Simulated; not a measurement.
## Magnetic state of Gd in Fm-3m, not its usual structure from several starts

Aim: find out whether Gd in Fm-3m, not its usual structure carries moments, and which collinear order costs least.

Method: PBEsol with U = 6 eV on Gd f; plane-wave spin-polarised DFT, collinear, default PAW files, self-consistent single point.

This is not the structure that Gd takes at ambient pressure and room temperature (hexagonal, No. 194); it is a model or a phase of other conditions.

**1. The starting structure**

It takes space group Fm-3m (No. 225, cubic). Conventional cell: a = 5.172 Å, b = 5.172 Å, c = 5.172 Å, α = 90.00°, β = 90.00°, γ = 90.00°. Nearest to Gd lie 12 Gd at 3.66 Å.

**2. Start 1: ferro +**

A self-consistent run from these starting moments shows which magnetic state they lead to.

All moments start parallel, the simplest order.

The input, input.yaml:

```yaml
crystal:
  lattice:
    - [0.0, 2.5858190855, 2.5858190855]
    - [2.5858190855, 0.0, 2.5858190855]
    - [2.5858190855, 2.5858190855, 0.0]
  atoms:
    - { symbol: Gd, position: [0.0, 0.0, 0.0], spin: 7.0 }
magnetization:
  spin_polarized: true
kpoints:
  mp_grid: { grid: [8, 8, 8] }
hamiltonian:
  xc: pbesol
  hubbard:
    sites: [{ species: Gd, l: f, u_eff: 6.0 }]
    projectors: ortho-atomic
scf:
  occupations: { method: fermi_dirac, width: 0.05 }
  lower_state_search: "off"
checkpoint:
  write: ground.run
  compress: false
  write_wavefunctions: false
  write_every: 100000
```

Started as:

```bash
dft run input.yaml --threads 4 --pin off --max-ram 8192MiB --backend cpu --events-out ev --progress --plain --runs-dir out
```

Numbers of over 12 decimals in the logs are rounded to 6 here.

Log:

```text
Engine: dft, x86_64-unknown-linux-gnu
Pseudopotentials: kind: paw
Pseudopotential: Gd, paw, valence charge 18, recommended cutoff 420 eV (normal), Gd.paw
Functional definition: PBEsol
  exchange = pbesol_x
  correlation = pbesol_c
Crystal: 1 atoms, lattice volume = 34.580 Å³
Basis set: ecut = 420 eV, 645 PW (Γ)
Bands: 17, of which v1, the nominal top of the filled ones, is band 9 counted from 1 (8 counted from 0)
Symmetry: 48 space group operations
Space group: Fm-3m (ITA 225), of the structure as read, at distance tolerance 3.3e-5 Å
Magnetic group: BNS 225.116 (UNI 1618), of the structure as read, at distance tolerance 3.3e-5 Å
k-points: 29 of 512
Non-local potential: Gd, projectors of the file, l = 0: 3, l = 1: 2, l = 2: 2, l = 3: 3
PAW form: soft (Blöchl's): semilocal exchange-correlation on the pseudo side does not see the compensation charge
PAW frozen core: Gd, regenerated for the run's functional, and the local potential with it (the file was generated under x = pbe(κ = 0.804, μ = 0.219515), c = pbe(β = 0.066725))
PAW one-centre angular grid: Gd, 590 points (default); XC on 64 Gauss nodes
Initial density: superposition of atomic densities (chi_scale 0.1, normalization cell)
Starting moments: Σ|m| = 7 μB on 1 of 1 site
Initial wavefunctions: pseudopotential atomic-orbital guess
Functional: x = pbesol(κ = 0.804, μ = 0.123457), c = pbesol(β = 0.046)
SCF iter   1: F=—  HF=-9225.397407 eV  |F-HF|=—  |Δ(HF+E_count)|=         —  Δρ=2.94e-1 (↑2.32e-1 ↓2.94e-1)  dr2=1.24e0  dr2_m=2.19e1  M=8.266 μB ∫|m|=8.266 μB  β_m=1.00  ethr=3.10e-3  ⟨swp⟩=5.4  Hψ=4163  notcnv=0
preconditioner: auto → Kerker (q_TF=auto, 2.447 Å⁻¹)  [metal: Δε(μ)=0.041 eV  Ē_g=14.030 eV  σ=0.050 eV  W_gap=0.20  n_scr=14 (ndim 8)  ℏωp=25.3 eV  f_vac=0.000  D(μ)=2.02/eV (n_scr^D=14)]
spin=Collinear: Kerker preconditioning applied to the charge; magnetization (m = ρ↑ − ρ↓) channel mixes plain (no charge-response kernel on spin).
SCF iter   2: F=—  HF=-9221.454760 eV  |F-HF|=—  |Δ(HF+E_count)|=    3.94e0  Δρ=3.92e-2 (↑9.28e-3 ↓3.92e-2)  dr2=5.12e-1  dr2_m=1.32e-1  M=8.073 μB ∫|m|=8.073 μB  β_m=0.30  ethr=3.10e-3  ⟨swp⟩=2.5  Hψ=2548  notcnv=0  defer=56
SCF iter   3: F=—  HF=-9224.924512 eV  |F-HF|=—  |Δ(HF+E_count)|=    3.47e0  Δρ=2.00e-2 (↑1.88e-2 ↓2.00e-2)  dr2=3.03e-2  dr2_m=1.14e-1  M=8.035 μB ∫|m|=8.035 μB  β_m=0.30  ethr=2.85e-3  ⟨swp⟩=2.5  Hψ=2084  notcnv=0  defer=56
SCF iter   4: F=—  HF=-9226.419304 eV  |F-HF|=—  |Δ(HF+E_count)|=    1.49e0  Δρ=1.33e-2 (↑1.33e-2 ↓1.22e-2)  dr2=6.48e-3  dr2_m=5.07e-2  M=7.985 μB ∫|m|=7.985 μB  β_m=0.30  ethr=1.68e-4  ⟨swp⟩=3.4  Hψ=2667  notcnv=0  defer=56
SCF iter   5: F=—  HF=-9227.144526 eV  |F-HF|=—  |Δ(HF+E_count)|=   7.25e-1  Δρ=1.23e-2 (↑1.23e-2 ↓7.08e-3)  dr2=4.58e-3  dr2_m=2.96e-2  M=7.950 μB ∫|m|=7.950 μB  β_m=0.30  ethr=3.60e-5  ⟨swp⟩=2.5  Hψ=2087  notcnv=0  defer=56
SCF iter   6: F=—  HF=-9227.465517 eV  |F-HF|=—  |Δ(HF+E_count)|=   3.21e-1  Δρ=8.46e-3 (↑8.46e-3 ↓5.81e-3)  dr2=1.78e-3  dr2_m=1.61e-2  M=7.926 μB ∫|m|=7.926 μB  β_m=0.30  ethr=2.55e-5  ⟨swp⟩=2.2  Hψ=2133  notcnv=0  defer=56
SCF iter   7: F=—  HF=-9227.628500 eV  |F-HF|=—  |Δ(HF+E_count)|=   1.63e-1  Δρ=4.81e-3 (↑4.81e-3 ↓4.48e-3)  dr2=5.05e-5  dr2_m=6.82e-3  M=7.904 μB ∫|m|=7.904 μB  β_m=0.30  ethr=9.90e-6  ⟨swp⟩=2.3  Hψ=1821  notcnv=0  defer=56
SCF iter   8: F=—  HF=-9227.711383 eV  |F-HF|=—  |Δ(HF+E_count)|=   8.29e-2  Δρ=3.31e-3 (↑2.72e-3 ↓3.31e-3)  dr2=1.72e-4  dr2_m=2.84e-3  M=7.886 μB ∫|m|=7.886 μB  β_m=0.30  ethr=2.80e-7  ⟨swp⟩=2.8  Hψ=2112  notcnv=0  defer=56
SCF iter   9: F=—  HF=-9227.753244 eV  |F-HF|=—  |Δ(HF+E_count)|=   4.19e-2  Δρ=2.36e-3 (↑2.36e-3 ↓2.29e-3)  dr2=3.80e-6  dr2_m=1.71e-3  M=7.872 μB ∫|m|=7.872 μB  β_m=0.30  ethr=2.80e-7  ⟨swp⟩=2.6  Hψ=1651  notcnv=0  defer=56
SCF iter  10: F=—  HF=-9227.773532 eV  |F-HF|=—  |Δ(HF+E_count)|=   2.03e-2  Δρ=1.70e-3 (↑1.70e-3 ↓1.63e-3)  dr2=3.36e-6  dr2_m=8.76e-4  M=7.860 μB ∫|m|=7.860 μB  β_m=0.30  ethr=2.11e-8  ⟨swp⟩=3.1  Hψ=2099  notcnv=0  defer=56
SCF iter  11: F=—  HF=-9227.783787 eV  |F-HF|=—  |Δ(HF+E_count)|=   1.03e-2  Δρ=1.22e-3 (↑1.19e-3 ↓1.22e-3)  dr2=1.35e-6  dr2_m=4.59e-4  M=7.851 μB ∫|m|=7.851 μB  β_m=0.30  ethr=1.87e-8  ⟨swp⟩=3.0  Hψ=1926  notcnv=0  defer=56
SCF iter  12: F=—  HF=-9227.788996 eV  |F-HF|=—  |Δ(HF+E_count)|=   5.21e-3  Δρ=9.55e-4 (↑8.47e-4 ↓9.55e-4)  dr2=2.32e-5  dr2_m=2.51e-4  M=7.843 μB ∫|m|=7.843 μB  β_m=0.30  ethr=7.52e-9  ⟨swp⟩=3.1  Hψ=2129  notcnv=0  defer=56
SCF iter  13: F=—  HF=-9227.791739 eV  |F-HF|=—  |Δ(HF+E_count)|=   2.74e-3  Δρ=8.10e-4 (↑8.10e-4 ↓7.13e-4)  dr2=1.18e-5  dr2_m=1.81e-4  M=7.837 μB ∫|m|=7.837 μB  β_m=0.30  ethr=7.52e-9  ⟨swp⟩=3.1  Hψ=1844  notcnv=0  defer=56
SCF iter  14: F=—  HF=-9227.793072 eV  |F-HF|=—  |Δ(HF+E_count)|=   1.33e-3  Δρ=5.88e-4 (↑5.54e-4 ↓5.88e-4)  dr2=5.56e-6  dr2_m=1.02e-4  M=7.831 μB ∫|m|=7.831 μB  β_m=0.30  ethr=7.52e-9  ⟨swp⟩=2.8  Hψ=2131  notcnv=0  defer=56
Mixer restart at iter 14: flushing history
spin-set hold released at iteration 14 (site moments contracting): the magnetisation degrees of freedom join the quasi-Newton model from the next iteration; the mixer history was flushed
SCF iter  15: F=—  HF=-9227.793778 eV  |F-HF|=—  |Δ(HF+E_count)|=   7.06e-4  Δρ=4.61e-4 (↑4.46e-4 ↓4.61e-4)  dr2=1.44e-6  dr2_m=6.49e-5  M=7.827 μB ∫|m|=7.827 μB  β_m=0.65  ethr=7.52e-9  ⟨swp⟩=2.3  Hψ=1567  notcnv=0  defer=56
SCF iter  16: F=—  HF=-9227.794606 eV  |F-HF|=—  |Δ(HF+E_count)|=   8.28e-4  Δρ=1.66e-4 (↑1.66e-4 ↓1.29e-4)  dr2=2.97e-6  dr2_m=6.19e-6  M=7.813 μB ∫|m|=7.813 μB  β_m=0.63  ethr=7.52e-9  ⟨swp⟩=3.5  Hψ=2141  notcnv=0  defer=56
SCF iter  17: F=—  HF=-9227.794615 eV  |F-HF|=—  |Δ(HF+E_count)|=   9.33e-6  Δρ=9.64e-5 (↑9.64e-5 ↓9.58e-5)  dr2=4.73e-7  dr2_m=2.85e-6  M=7.811 μB ∫|m|=7.811 μB  β_m=0.82  ethr=7.52e-9  ⟨swp⟩=2.3  Hψ=1497  notcnv=0  defer=56
SCF iter  18: F=—  HF=-9227.794628 eV  |F-HF|=—  |Δ(HF+E_count)|=   1.33e-5  Δρ=3.76e-5 (↑3.76e-5 ↓3.72e-5)  dr2=2.45e-7  dr2_m=3.98e-7  M=7.808 μB ∫|m|=7.808 μB  β_m=0.91  ethr=2.63e-9  ⟨swp⟩=2.4  Hψ=1458  notcnv=0  defer=56
SCF iter  19: F=-9227.794630 eV  HF=-9227.794630 eV  |F-HF|=1.59e-8  |Δ(HF+E_count)|=   2.05e-6  Δρ=7.63e-6 (↑5.87e-6 ↓7.63e-6)  dr2=4.26e-8  dr2_m=8.87e-9  M=7.806 μB ∫|m|=7.806 μB  ethr=5.56e-10  ⟨swp⟩=1.1  Hψ=2709  notcnv=0
SCF 1 converged in 19 iterations: F = -9227.794630 eV  dr2 = 4.26e-8
  greatest PAW one-centre occupation: 0.999 electrons in one spin orbital (limit 2), on the Gd atom at site 0 (counted from 0), in its partial waves of l = 0
SCF converged after 19 iterations
Magnetization: 7.8061 μB (12.9030 up, 5.0970 down)
Absolute magnetization: 7.8061 μB (∫|ρ↑−ρ↓|)
Spin contamination: 0.0045 ħ² per cell (⟨S²⟩ above its minimum at these occupations)
Per-site moments (μB) at R_I (Å): [(7.506411, 1.508471)]
Free energy (F): -9227.794630 eV
Harris-Foulkes:  -9227.794630 eV  (|F-HF|=1.59e-8)
Internal energy: -9227.782335 eV  (E = F + TS)
E sigma→0 (E₀):  -9227.788483 eV
Entropy (-TS):   -0.012295 eV (-12.295 meV/atom)
Fermi energy:    11.637407 eV
--- Per-component energies (eV) ---
  E_band       = -72.621099
  E_kinetic    = 403.926627
  E_local      = -2163.957014  (includes V_loc(G=0)·N_el)
  E_nonlocal   = 288.248449
  E_hartree    = 888.028568
  E_xc         = -231.514908
  E_vxc        = -252.189437  (∫ρ·V_xc dr)
  E_hubbard    = 0.034480  (on-site DFT+U / exact-exchange correction)
  E_vhub       = -20.923066  (the Hubbard potential's part of the band-sum identity)
  E_paw        = -6345.141027  (= ΣΔE_a)
  E_vpaw       = -103.780437  (= ΣTr[D̂ρ^β])
  E_aug_tail   = 0.000000  (compensation charges beyond the density's cutoff)
  E_ewald      = -2068.068680
  E_core_change = 0.661171  (= ΣΔE_core)
  E_smearing   = -0.012295  (= −TS)
  E_closure    = 0.000000  (closes the sum)
  Σ components = -9227.794630   (vs F -9227.794630, Δ=0.00e0)
Occupation matrices written to <dir>
```

Run time: 1.2 s. Hardware: 4 threads of Intel Xeon Platinum 8559C (Emerald Rapids), shared host; peak memory 0.32 GiB.

Site moment by atom:

```tsv
atom	site moment (μB)
Gd1	7.51
```

The run ends ferromagnetic, with moments up to 7.51 μB.

**3. Run 2 (antiferro q=(0,1/2,1/2) +−)**

Wavevectors q are in fractions of the reciprocal vectors of the first cell as typed.

Opposed moments come next; the k mesh has the same density, so that energies compare.

The cell is doubled to 2 atoms to hold this order.

input.yaml, the sections that differ from step 2:

```yaml
crystal:
  lattice:
    - [0.0, 2.5858190855, 2.5858190855]
    - [5.171638171, 0.0, 5.171638171]
    - [5.171638171, 2.5858190855, 2.5858190855]
  atoms:
    - { symbol: Gd, position: [0.0, 0.0, 0.0], spin: 7.0 }
    - { symbol: Gd, position: [0.0, 0.5, 0.0], spin: -7.0 }
kpoints:
  mp_grid: { grid: [8, 4, 8] }
output:
  write_density: true
  write_potential: true
  elf: true
  volumetric_format: npy
# magnetization, hamiltonian, scf, checkpoint: as in step 2
```

Log:

```text
[...]
Crystal: 2 atoms, lattice volume = 69.160 Å³
Basis set: ecut = 420 eV, 1337 PW (Γ)
Bands: 30, of which v1, the nominal top of the filled ones, is band 18 counted from 1 (17 counted from 0)
Symmetry: 16 space group operations
[...]
k-points: 39 of 256
[...]
Starting moments: Σ|m| = 14 μB on 2 of 2 sites
Starting magnetic order: antiferromagnet; a translation exchanges its spin sublattices: spin-degenerate at every k-point
[...]
SCF iter   1: F=—  HF=-18450.840575 eV  |F-HF|=—  |Δ(HF+E_count)|=         —  Δρ=2.65e-1 (↑2.65e-1 ↓2.65e-1)  dr2=2.49e0  dr2_m=4.38e1  M=0.000 μB ∫|m|=15.277 μB  β_m=1.00  ethr=3.10e-3  ⟨swp⟩=4.6  Hψ=4164  notcnv=0  defer=6
[...]
SCF iter  17: F=-18455.560236 eV  HF=-18455.560236 eV  |F-HF|=1.16e-10  |Δ(HF+E_count)|=   1.00e-7  Δρ=1.19e-6 (↑1.19e-6 ↓1.19e-6)  dr2=3.74e-9  dr2_m=3.21e-10  M=0.000 μB ∫|m|=14.870 μB  ethr=2.78e-10  ⟨swp⟩=1.1  Hψ=3151  notcnv=0
SCF 1 converged in 17 iterations: F = -18455.560236 eV  dr2 = 3.74e-9
[...]
SCF converged after 17 iterations
an eigenvalue changed by more than its tolerance at an iteration that met the thresholds in force, so the SCF went on 1 time: the last check found none over its tolerance
Magnetization: 0.0000 μB (18.0000 up, 18.0000 down)
Absolute magnetization: 14.8702 μB (∫|ρ↑−ρ↓|, with the PAW one-centre terms)
[...]
Per-site moments (μB) at R_I (Å): [(7.319230, 1.508471), (-7.319230, 1.508471)]
Free energy (F): -18455.560236 eV
[...]
Internal energy: -18455.537390 eV  (E = F + TS)
E sigma→0 (E₀):  -18455.548813 eV
Entropy (-TS):   -0.022846 eV (-11.423 meV/atom)
Fermi energy:    11.526671 eV
[...]
--- Band table (eV; the first three rows and the last of 78) ---
  k-point 0 ↑: bands = [... 14 lower, 3.2464, 6.8969, 9.7252, 10.4915, 13.2141, 13.2141, 13.3970, 13.9928, ... 8 higher]
  k-point 1 ↑: bands = [... 14 lower, 3.2470, 7.2962, 9.9687, 10.7223, 12.8314, 13.3582, 13.3667, 13.5231, ... 8 higher]
  k-point 2 ↑: bands = [... 14 lower, 3.2520, 8.2939, 10.3221, 11.2598, 12.1146, 12.6393, 13.4499, 13.6051, ... 8 higher]
  k-point 38 ↓: bands = [... 14 lower, 3.2547, 10.5626, 11.0883, 11.7022, 11.7022, 12.0677, 12.0677, 13.4378, ... 8 higher]
Occupation matrices written to <dir>
```

Run time: 2.6 s. Hardware: 4 threads; peak memory 0.52 GiB.

Site moment by atom:

```tsv
atom	site moment (μB)
Gd1	7.32
Gd2	-7.32
```

The run ends antiferromagnetic, with moments up to 7.32 μB, 14.5 meV an atom above the first run in free energy.

**4. Start 3: antiferro q=(0,0,1/2) +−**

A self-consistent run from these starting moments shows which magnetic state they lead to.

This order needs a doubled cell of 2 atoms.

This run holds the same structure in another cell (b 7.314 → 3.657 Å, c 6.334 → 7.314 Å, α 30.0 → 60.0°, β 54.7 → 60.0°).

input.yaml, the sections that differ from step 3:

```yaml
crystal:
  lattice:
    - [0.0, 2.5858190855, 2.5858190855]
    - [2.5858190855, 0.0, 2.5858190855]
    - [5.171638171, 5.171638171, 0.0]
  atoms:
    - { symbol: Gd, position: [0.0, 0.0, 0.0], spin: 7.0 }
    - { symbol: Gd, position: [0.0, 0.0, 0.5], spin: -7.0 }
kpoints:
  mp_grid: { grid: [8, 8, 4] }
# magnetization, hamiltonian, scf, checkpoint: as in step 3
# output: removed
```

Log:

```text
[...]
Crystal: 2 atoms, lattice volume = 69.160 Å³
Basis set: ecut = 420 eV, 1297 PW (Γ)
Bands: 30, of which v1, the nominal top of the filled ones, is band 18 counted from 1 (17 counted from 0)
Symmetry: 12 space group operations
[...]
k-points: 35 of 256
[...]
Starting moments: Σ|m| = 14 μB on 2 of 2 sites
[...]
Absolute magnetization: 15.0404 μB (∫|ρ↑−ρ↓|, with the PAW one-centre terms)
[...]
Per-site moments (μB) at R_I (Å): [(7.368415, 1.508471), (-7.368415, 1.508471)]
Free energy (F): -18455.572565 eV
[...]
Internal energy: -18455.547063 eV  (E = F + TS)
E sigma→0 (E₀):  -18455.559814 eV
Entropy (-TS):   -0.025501 eV (-12.751 meV/atom)
Fermi energy:    11.554956 eV
[...]
Occupation matrices written to <dir>
[key lines of the parts left out:]
SCF converged after 20 iterations
Magnetization: 0.0000 μB (18.0000 up, 18.0000 down)
```

It took 2 s on 4 threads; peak memory 0.47 GiB; 6.5 s of CPU time.

Site moment by atom:

```tsv
atom	site moment (μB)
Gd1	7.37
Gd2	-7.37
```

The run ends antiferromagnetic, with moments up to 7.37 μB, 8.35 meV an atom above the first run in free energy.

**5. The states side by side**

Lowest of the starts tried; no proof of the ground state. Ranking, by row:

```tsv
typed order	final state	order kept	energy over the lowest (meV an atom)	energy (meV a magnetic atom)	largest moment (μB)	net moment (μB a cell)	atoms
ferro +	ferromagnetic	yes	0	0	7.506	7.806	1
antiferro q=(0,0,1/2) +-	antiferromagnetic	yes	8.348	8.348	7.368	0	2
antiferro q=(0,1/2,1/2) +-	antiferromagnetic	yes	14.51	14.51	7.319	0	2
```

**6. Against a Heisenberg model**

Couplings from a run on the lowest state (constrained moments), the nearest shells, then any above a tenth of the largest J:

```tsv
pair	distance (Å)	mean J (meV)	range within the shell (meV)
Gd–Gd	3.66	2.08	0
Gd–Gd	5.17	0.0629	0
Gd–Gd	6.33	-0.928	0
Gd–Gd	7.31	-0.347	0
Gd–Gd	8.18	0.137	0
Gd–Gd	8.96	-0.436	0
Gd–Gd	9.68	0.172	0
Gd–Gd	10.34	-0.277	0
```

With E = −Σ J e·e over ordered pairs, summed pair by pair out to 10.97 Å, the orders cost (meV a magnetic atom):

```tsv
typed order	self-consistent	from the couplings
ferro +	0.0	0.0
antiferro q=(0,0,1/2) +-	8.3	11.3
antiferro q=(0,1/2,1/2) +-	14.5	23.4
```

**7. Outcome**

```yaml
lowest_state_found: ferromagnetic (typed ferro +)
largest_site_moment_in_that_state: 7.51 μB
net_moment_a_cell_in_that_state: 7.81 μB
next_state: antiferromagnetic, 8.35 meV a magnetic atom higher
```

**Reading.** Of the runs that finished, the ferromagnetic state from the start «ferro +» lies lowest, with moments up to 7.51 μB, 8.3 meV a magnetic atom below the next, an antiferromagnetic state. The moments on Gd change by no more than 3 % between the orders, so they keep their size. A coupling run on the lowest state with moments reads a negative rotation (-9.1 meV a cell at q = (0.00, 0.25, 0.25) of its cell, a point of a coarse mesh), so another order, collinear or not, may lie lower; for orders in the ranking the self-consistent energies outweigh this reading. The couplings rank the orders as the self-consistent runs do; the largest miss is 8.86 meV, on an order at 14.5 meV.

What this leaves open: Only free energies at a smearing of 0.05 eV are compared; with states at the Fermi level the differences shift at zero width. Only 3 distinct end states were reached, which is no proof of the ground state: further patterns and wavevectors are not in the ranking. The cell is a computed entry of a database, at its computed volume; whether it is the phase that this substance takes at low temperature was not checked, so the results belong to this structure alone. The program's own search for lower states was off in the run that this rests on. The 4f shell is half filled, so it carries no orbital moment to first order.

[Logs and program files are shortened in this print: banners, set-up blocks, solver, clock and traceback lines can be left out without a mark of their own.]

[Logs are printed without paths, hosts, clocks, repeated set-up lines and the standing remarks that a program may print on its own settings, such as how far it seeks lower states.]

[Hosts, paths, dates, database ids (printed as entryN), source tags and the programs' standing remarks are cut or masked in the printed files.]

[Where a cell is said to come from a database of computed structures, the database is the Materials Project.]
